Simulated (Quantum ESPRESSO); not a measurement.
# Grüneisen parameters and expansion of AlAs (F-43m), part 3 of 8

Aim: how the vibrations of AlAs shift with volume, and the expansion that follows.

Measurements to reproduce:
- heat capacity C_P per formula unit 45.8 J/mol/K and bulk modulus 77 GPa near room temperature (given in “High-Throughput Prediction of Finite-Temperature Properties using the Quasi-Harmonic Approximation”, 2016, arXiv:1603.06924)

Quantum ESPRESSO 7.5; DFT LDA, scalar-relativistic, plane waves, PseudoDojo norm-conserving pseudopotentials.

So far. Step 2 (A first coarse run): The start is under -1.5 GPa at this level and looks like an insulator or semiconductor on this mesh. Step 3 (Finding the static equilibrium): After the last step pw.x solved the final cell once more on a basis chosen for it, which moves the energy without moving the atoms.

## Step 4: Self-consistent run

A tight ground state at this cell gives the energy of this member; its pressure is the stress at this cutoff, which can carry an offset from the finite basis.

scf.in reads:

```
&control
   calculation = 'scf'
   prefix = 'x'
   outdir = './tmp'
   pseudo_dir = './pseudo'
   tprnfor = .true.
   tstress = .true.
/
&system
   ibrav = 0
   nat = 2
   ntyp = 2
   ecutwfc = 80.0
   occupations = 'fixed'
   nbnd = 11
/
&electrons
   conv_thr = 1.0d-12
   mixing_beta = 0.7
   electron_maxstep = 100
/
ATOMIC_SPECIES
 Al     26.9815  Al.upf
 As     74.9216  As.upf
CELL_PARAMETERS angstrom
     0.000000000    2.811328084    2.811328084
     2.811328084    0.000000000    2.811328084
     2.811328084    2.811328084    0.000000000
ATOMIC_POSITIONS crystal
 Al     0.000000000   0.000000000   0.000000000
 As     0.250000000   0.250000000   0.250000000
K_POINTS automatic
 8 8 8 0 0 0
```

Launch:

```sh
OMP_NUM_THREADS=1 mpirun -n 8 pw.x -nk 8 -in scf.in > scf.out
```

Log:

```text
[banner, memory and clock lines left out]
Program PWSCF v.7.5

     Message from routine setup:
     using ibrav=0 with symmetry is DISCOURAGED, use correct ibrav instead

     G-vector sticks info

     bravais-lattice index     =            0
     lattice parameter (alat)  =       7.5132  a.u.
     unit-cell volume          =     299.8895 (a.u.)^3
     number of atoms/cell      =            2
     number of atomic types    =            2
     number of electrons       =        18.00
     number of Kohn-Sham states=           11
     kinetic-energy cutoff     =      80.0000  Ry
     charge density cutoff     =     320.0000  Ry
     scf convergence threshold =      1.0E-12
     mixing beta               =       0.7000
     number of iterations used =            8  plain     mixing
     Exchange-correlation= SLA  PW   NOGX NOGC
                           (   1   4   0   0   0   0   0)

     celldm(1)=   7.513208  celldm(2)=   0.000000  celldm(3)=   0.000000
     celldm(4)=   0.000000  celldm(5)=   0.000000  celldm(6)=   0.000000

     crystal axes: (cart. coord. in units of alat)
               a(1) = (   0.000000   0.707107   0.707107 )
               a(2) = (   0.707107   0.000000   0.707107 )
               a(3) = (   0.707107   0.707107   0.000000 )

     reciprocal axes: (cart. coord. in units 2 pi/alat)
               b(1) = ( -0.707107  0.707107  0.707107 )
               b(2) = (  0.707107 -0.707107  0.707107 )
               b(3) = (  0.707107  0.707107 -0.707107 )

     PseudoPot. # 1 for Al read from file:
     ./pseudo/Al.upf
     Pseudo is Norm-conserving + core correction, Zval =  3.0
     Using radial grid of 1854 points,  6 beta functions with:
                l(1) =   0
                l(2) =   0
                l(3) =   1
                l(4) =   1
                l(5) =   2
                l(6) =   2

     PseudoPot. # 2 for As read from file:
     ./pseudo/As.upf
     Pseudo is Norm-conserving + core correction, Zval = 15.0
     Using radial grid of 1326 points,  6 beta functions with:
                l(1) =   0
                l(2) =   0
                l(3) =   1
                l(4) =   1
                l(5) =   2
                l(6) =   2

     atomic species   valence    mass     pseudopotential
     Al                3.00    26.98150     Al( 1.00)
     As               15.00    74.92160     As( 1.00)

     24 Sym. Ops. (no inversion) found

   Cartesian axes

     site n.     atom                  positions (alat units)
         1        Al     tau(   1) = (   0.0000000   0.0000000   0.0000000  )
         2        As     tau(   2) = (   0.3535534   0.3535534   0.3535534  )

     number of k points=    29
                       cart. coord. in units 2pi/alat
        k(    1) = (   0.0000000   0.0000000   0.0000000), wk =   0.0039062
        k(    2) = (   0.0883883   0.0883883  -0.0883883), wk =   0.0312500
        k(    3) = (   0.1767767   0.1767767  -0.1767767), wk =   0.0312500
        k(    4) = (   0.2651650   0.2651650  -0.2651650), wk =   0.0312500
        k(    5) = (  -0.3535534  -0.3535534   0.3535534), wk =   0.0156250
        k(    6) = (   0.1767767   0.0000000   0.0000000), wk =   0.0234375
        k(    7) = (   0.2651650   0.0883883  -0.0883883), wk =   0.0937500
        k(    8) = (   0.3535534   0.1767767  -0.1767767), wk =   0.0937500
        k(    9) = (  -0.2651650  -0.4419417   0.4419417), wk =   0.0937500
        k(   10) = (  -0.1767767  -0.3535534   0.3535534), wk =   0.0937500
        k(   11) = (  -0.0883883  -0.2651650   0.2651650), wk =   0.0937500
        k(   12) = (   0.0000000  -0.1767767   0.1767767), wk =   0.0468750
        k(   13) = (   0.3535534   0.0000000   0.0000000), wk =   0.0234375
        k(   14) = (   0.4419417   0.0883883  -0.0883883), wk =   0.0937500
        k(   15) = (  -0.1767767  -0.5303301   0.5303301), wk =   0.0937500
        k(   16) = (  -0.0883883  -0.4419417   0.4419417), wk =   0.0937500
[...]
k(   22) = (   0.3535534   0.1767767   0.0000000), wk =   0.0937500
        k(   23) = (  -0.2651650  -0.4419417   0.6187184), wk =   0.1875000
        k(   24) = (  -0.1767767  -0.3535534   0.5303301), wk =   0.0937500
        k(   25) = (  -0.1767767  -0.5303301   0.7071068), wk =   0.0937500
        k(   26) = (  -0.0883883  -0.4419417   0.6187184), wk =   0.1875000
        k(   27) = (   0.0000000  -0.3535534   0.5303301), wk =   0.0937500
        k(   28) = (  -0.7071068   0.1767767  -0.0000000), wk =   0.0468750
        k(   29) = (  -0.7071068   0.3535534   0.0000000), wk =   0.0234375

     Dense  grid:    29003 G-vectors     FFT dimensions: (  45,  45,  45)

     Initial potential from superposition of free atoms

     starting charge      17.9976, renormalised to      18.0000
     Starting wfcs are   13 randomized atomic wfcs

     per-process dynamical memory:    22.1 Mb

     Self-consistent Calculation

     iteration #  1     ecut=    80.00 Ry     beta= 0.70
     Davidson diagonalization with overlap
     ethr =  1.00E-02,  avg # of iterations =  3.4

     Threshold (ethr) on eigenvalues was too large:
     Diagonalizing with lowered threshold

     Davidson diagonalization with overlap
     ethr =  3.60E-04,  avg # of iterations =  3.0

     total energy              =    -216.73272604 Ry
     estimated scf accuracy    <       0.06683393 Ry

     iteration #  2     ecut=    80.00 Ry     beta= 0.70
     Davidson diagonalization with overlap
     ethr =  3.71E-04,  avg # of iterations =  2.0

     total energy              =    -216.74298264 Ry
     estimated scf accuracy    <       0.00671757 Ry

     iteration #  3     ecut=    80.00 Ry     beta= 0.70
     Davidson diagonalization with overlap
     ethr =  3.73E-05,  avg # of iterations =  2.7

     total energy              =    -216.74433842 Ry
     estimated scf accuracy    <       0.00028775 Ry

     iteration #  4     ecut=    80.00 Ry     beta= 0.70
     Davidson diagonalization with overlap
     ethr =  1.60E-06,  avg # of iterations =  5.5

     total energy              =    -216.74435869 Ry
     estimated scf accuracy    <       0.00001370 Ry

     iteration #  5     ecut=    80.00 Ry     beta= 0.70
     Davidson diagonalization with overlap
     ethr =  7.61E-08,  avg # of iterations =  3.3

     total energy              =    -216.74436299 Ry
     estimated scf accuracy    <       0.00000171 Ry

     iteration #  6     ecut=    80.00 Ry     beta= 0.70
     Davidson diagonalization with overlap
     ethr =  9.50E-09,  avg # of iterations =  2.1

     total energy              =    -216.74436315 Ry
     estimated scf accuracy    <       0.00000010 Ry

     iteration #  7     ecut=    80.00 Ry     beta= 0.70
     Davidson diagonalization with overlap
     ethr =  5.58E-10,  avg # of iterations =  3.9

     total energy              =    -216.74436320 Ry
     estimated scf accuracy    <       0.00000002 Ry

     iteration #  8     ecut=    80.00 Ry     beta= 0.70
     Davidson diagonalization with overlap
     ethr =  1.06E-10,  avg # of iterations =  2.2

     total energy              =    -216.74436321 Ry
     estimated scf accuracy    <          9.0E-10 Ry

     iteration #  9     ecut=    80.00 Ry     beta= 0.70
     Davidson diagonalization with overlap
     ethr =  4.98E-12,  avg # of iterations =  2.2

     total energy              =    -216.74436321 Ry
     estimated scf accuracy    <          6.9E-11 Ry

     iteration # 10     ecut=    80.00 Ry     beta= 0.70
     Davidson diagonalization with overlap
     ethr =  3.83E-13,  avg # of iterations =  2.7

     total energy              =    -216.74436321 Ry
     estimated scf accuracy    <          1.3E-12 Ry

     iteration # 11     ecut=    80.00 Ry     beta= 0.70
     Davidson diagonalization with overlap
     ethr =  1.00E-13,  avg # of iterations =  1.8

     End of self-consistent calculation

          k = 0.0000 0.0000 0.0000 (  3695 PWs)   bands (ev):

   -28.0977 -28.0977 -28.0977 -28.0846 -28.0846  -5.5580   6.4728   6.4728
     6.4728   8.4704  10.7716

          k = 0.0884 0.0884-0.0884 (  3623 PWs)   bands (ev):

   -28.0976 -28.0975 -28.0975 -28.0845 -28.0845  -5.4023   5.0104   6.3089
     6.3089   9.2357  11.0576

          k = 0.1768 0.1768-0.1768 (  3644 PWs)   bands (ev):

   -28.0974 -28.0971 -28.0971 -28.0845 -28.0845  -4.9697   3.0189   5.9862
     5.9862   9.0468  11.3968

          k = 0.2652 0.2652-0.2652 (  3630 PWs)   bands (ev):

   -28.0973 -28.0968 -28.0968 -28.0844 -28.0844  -4.4088   1.4433   5.7294
     5.7294   8.6940  11.2691

          k =-0.3536-0.3536 0.3536 (  3648 PWs)   bands (ev):

   -28.0973 -28.0966 -28.0966 -28.0844 -28.0844  -4.1080   0.7950   5.6362
     5.6362   8.5618  11.1469

          k = 0.1768 0.0000 0.0000 (  3631 PWs)   bands (ev):

   -28.0978 -28.0973 -28.0973 -28.0847 -28.0844  -5.3500   5.0603   5.9621
     5.9621   9.9221  10.0951

          k = 0.2652 0.0884-0.0884 (  3628 PWs)   bands (ev):

   -28.0977 -28.0970 -28.0970 -28.0847 -28.0843  -5.0074   3.5381   5.5698
     5.6062   9.7884  10.6089

          k = 0.3536 0.1768-0.1768 (  3636 PWs)   bands (ev):

   -28.0975 -28.0967 -28.0966 -28.0847 -28.0843  -4.4750   1.9387   5.1207
     5.3452   9.4963  11.0116

          k =-0.2652-0.4419 0.4419 (  3633 PWs)   bands (ev):

   -28.0973 -28.0966 -28.0964 -28.0845 -28.0843  -4.0466   0.9869   4.7336
     5.3584   9.3583  10.9138

          k =-0.1768-0.3536 0.3536 (  3629 PWs)   bands (ev):

   -28.0972 -28.0967 -28.0966 -28.0844 -28.0844  -4.1512   1.2031   4.5892
     5.5969   9.4692  11.0560

          k =-0.0884-0.2652 0.2652 (  3628 PWs)   bands (ev):

   -28.0974 -28.0969 -28.0968 -28.0846 -28.0844  -4.6651   2.4311   4.7648
     5.9774   9.7795  11.3584

          k = 0.0000-0.1768 0.1768 (  3641 PWs)   bands (ev):

   -28.0976 -28.0973 -28.0971 -28.0846 -28.0844  -5.1528   3.9749   5.3882
     6.3083   9.9069  10.9056

          k = 0.3536 0.0000 0.0000 (  3615 PWs)   bands (ev):

   -28.0981 -28.0966 -28.0966 -28.0849 -28.0841  -4.7671   3.2072   5.1018
     5.1018   8.9937  10.2001

          k = 0.4419 0.0884-0.0884 (  3610 PWs)   bands (ev):

   -28.0980 -28.0963 -28.0962 -28.0849 -28.0840  -4.3180   2.1751   4.4639
     4.8264   8.9174  10.1943

          k =-0.1768-0.5303 0.5303 (  3628 PWs)   bands (ev):

   -28.0977 -28.0962 -28.0961 -28.0848 -28.0840  -3.8746   1.3460   3.6734
     4.8263   8.9576  11.6253

          k =-0.0884-0.4419 0.4419 (  3619 PWs)   bands (ev):

   -28.0972 -28.0965 -28.0962 -28.0846 -28.0842  -3.8103   1.2673   3.2449
     5.0987   9.2603  12.3465

          k = 0.0000-0.3536 0.3536 (  3635 PWs)   bands (ev):

[...]
k = 0.5303-0.0000 0.0000 (  3607 PWs)   bands (ev):

[...]
k =-0.0884-0.6187 0.6187 (  3617 PWs)   bands (ev):

[...]
k = 0.0000-0.5303 0.5303 (  3620 PWs)   bands (ev):

[...]
k =-0.7071 0.0000 0.0000 (  3572 PWs)   bands (ev):

[...]
k = 0.3536 0.1768 0.0000 (  3622 PWs)   bands (ev):

   -28.0977 -28.0967 -28.0966 -28.0848 -28.0842  -4.6079   2.6448   4.4691
     5.4765  10.0295  10.7438

          k =-0.2652-0.4419 0.6187 (  3617 PWs)   bands (ev):

   -28.0974 -28.0966 -28.0962 -28.0847 -28.0842  -4.1029   1.6137   3.8696
     5.0839  10.1189  10.9052

          k =-0.1768-0.3536 0.5303 (  3616 PWs)   bands (ev):

   -28.0972 -28.0967 -28.0961 -28.0846 -28.0842  -3.8412   1.1230   3.7162
     4.8956  10.1138  10.6700

          k =-0.1768-0.5303 0.7071 (  3615 PWs)   bands (ev):

   -28.0980 -28.0961 -28.0958 -28.0850 -28.0839  -3.9068   1.5868   3.8535
     4.3841   9.2077  10.1433

          k =-0.0884-0.4419 0.6187 (  3621 PWs)   bands (ev):

   -28.0975 -28.0964 -28.0957 -28.0848 -28.0840  -3.6259   1.2961   3.1802
     4.2146   9.6243  11.5672

          k = 0.0000-0.3536 0.5303 (  3622 PWs)   bands (ev):

   -28.0972 -28.0967 -28.0959 -28.0847 -28.0841  -3.7257   1.4174   3.0304
     4.5401  10.0938  11.7279

          k =-0.7071 0.1768-0.0000 (  3624 PWs)   bands (ev):

   -28.0981 -28.0959 -28.0955 -28.0850 -28.0838  -3.5327   1.1176   3.7108
     3.8689   8.8869   9.8251

          k =-0.7071 0.3536 0.0000 (  3636 PWs)   bands (ev):

   -28.0973 -28.0968 -28.0956 -28.0848 -28.0840  -3.5159   1.3235   3.2035
     3.5712  10.7457  12.1473

     highest occupied, lowest unoccupied level (ev):     6.4728    7.7931

!    total energy              =    -216.74436321 Ry
     estimated scf accuracy    <          6.7E-14 Ry

     The total energy is the sum of the following terms:
     one-electron contribution =    -134.47524396 Ry
     hartree contribution      =      74.50630939 Ry
     xc contribution           =     -49.01055697 Ry
     ewald contribution        =    -107.76487167 Ry

     convergence has been achieved in  11 iterations

     Forces acting on atoms (cartesian axes, Ry/au):

     atom    1 type  1   force =    -0.00000000   -0.00000000    0.00000000
     atom    2 type  2   force =     0.00000000    0.00000000   -0.00000000

     Total force =     0.000000     Total SCF correction =     0.000000

     Computing stress (Cartesian axis) and pressure

          total   stress  (Ry/bohr**3)                   (kbar)     P=       -0.63
  -0.00000430   0.00000000  -0.00000000           -0.63        0.00       -0.00
   0.00000000  -0.00000430   0.00000000            0.00       -0.63        0.00
  -0.00000000   0.00000000  -0.00000430           -0.00        0.00       -0.63

     XML data file, charge density, pseudopotentials, collected wavefunctions
```

It took 5.1 s on 8 MPI ranks of Arm Neoverse V1, shared host.

On a basis chosen for the relaxed cell the pressure is -0.063 GPa, small enough for phonons.

[end of part 3 of 8]

[Logs are printed without paths, hosts, clocks, repeated set-up lines and the standing remarks that a program may print on its own settings, such as how far it seeks lower states.]

[Hosts, paths, dates, database ids (printed as entryN), source tags and the programs' standing remarks are cut or masked in the printed files.]

[A step with changed settings may run another functional than the one named; its input shows which.]

[Of the runs on displaced cells, only some may be shown.]
